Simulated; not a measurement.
# Mg36O35 (V_O): charge-transition level (+1/0) of V_O above the valence top against share of exact exchange, fitted and tested on a withheld row

System: Mg36O35 (V_O), 36 Mg and 35 O in the cell. Cell as run: a = 8.941, b = 8.941, c = 11.921 Å, angles 60.0, 60.0, 60.0°, 71 atoms. From the study “V_O in MgO (Fm-3m) against the share of exact exchange”.

Method: plane-wave PAW DFT; relaxations with PBEsol, then single points with PBEsol and HSE06 form with several shares of exact exchange, on supercells at fixed charge in a uniform background. Settings shared by all rows: PAW set soft 1. The atoms were held at the semilocal structure, so a distortion that exact exchange would bring is missing. Only the charges 0 and +1 were run, each from one start, so (+1/0) need not be a change between stable states. Limits: one k-point off the zone centre stands for the whole zone; the images are only 8.9 Å apart; the structures are those of PBEsol; force components of up to 0.18 eV/Å remain in a run at the final settings.

One row a share; atoms held at the PBEsol structures; one point at (¼, ¼, ¼).

Computed values, one withheld:

```tsv
share of exact exchange	charge-transition level (+1/0) of V_O above the valence top (eV)
0.1	2.936
0.2	3.413
0.25	3.655
0.3	?
0.4	4.392
```

**Question.** Fit the rows given and predict the charge-transition level (+1/0) of V_O above the valence top at share of exact exchange = 0.3.

**Law.** With the atoms held, the exchange term enters the Hamiltonian in proportion to its share α and the orbitals change little, so a charge-transition level of a localised state, formed from total energies and counted from the valence top, moves nearly on a straight line in α. In symbols, E = c0 + c1 α, with charge-transition level (+1/0) of V_O above the valence top in eV.

**Fit.** Least squares on 4 rows: the means are 0.2375 for α and 3.599 for the value; the sums about the means are Sxx = 0.046875 and Sxy = 0.2277. So c1 = Sxy/Sxx = 4.8576 and c0 = 3.599 − c1 × 0.2375 = 2.44532.

```tsv
share of exact exchange	α	computed	fit	computed − fit
0.1	0.1	2.936	2.9311	0.0049
0.2	0.2	3.413	3.4168	-0.0038
0.25	0.25	3.655	3.6597	-0.0047
0.4	0.4	4.392	4.3884	0.0036
```

The slope is 0.486 eV for each 0.1 of exact exchange.

**Prediction.** At share of exact exchange = 0.3, α = 0.3, so the law predicts 3.9026 eV. The computed value is 3.898 eV, 0.0046 below the prediction (0.1 % of it). The row lies between fitted rows, so this is an interpolation. The miss is about equal to the rms residual of the fit, 0.0043.

Wall times in the study that this comes from, which may hold more runs than are used here, on shared hosts:

| run | level | formula | atoms | charge | k-mesh | cutoff | hardware | runs | wall time |
| --- | --- | --- | --- | --- | --- | --- | --- | --- | --- |
| SCF, from a saved state | HSE06-type hybrid | Mg36O35 | 71 | 0 | 1×1×1 | 420 eV | 1 × NVIDIA GB200 (shared by up to 2 runs) with 32 threads of Arm Neoverse V2 | 3 | 6 to 6.5 s each |
| SCF and fields at the nuclei, from a saved state | HSE06-type hybrid, spin-polarised | Mg36O35 | 71 | +1 | 1×1×1 | 420 eV | 1 × NVIDIA GB200 (shared by up to 2 runs) with 32 threads of Arm Neoverse V2 | 3 | 14 s each |
| SCF and bands | HSE06-type hybrid | MgO | 2 | 0 | 3×3×4 | 420 eV | 1 × NVIDIA GB200 (shared by up to 2 runs) with 32 threads of Arm Neoverse V2 | 3 | 18 to 19 s each |
| place-levels (post-processing) | HSE06-type hybrid | Mg36O35 | 71 | 0 | – | – | 32 threads of Arm Neoverse V2 | 1 | 0.12 s |

Each time is that of one step. Some steps read the files of earlier runs, which need not all be listed here.

[Logs are printed without paths, hosts, clocks, repeated set-up lines and the standing remarks that a program may print on its own settings, such as how far it seeks lower states.]

[Hosts, paths, dates, database ids (printed as entryN), source tags and the programs' standing remarks are cut or masked in the printed files.]
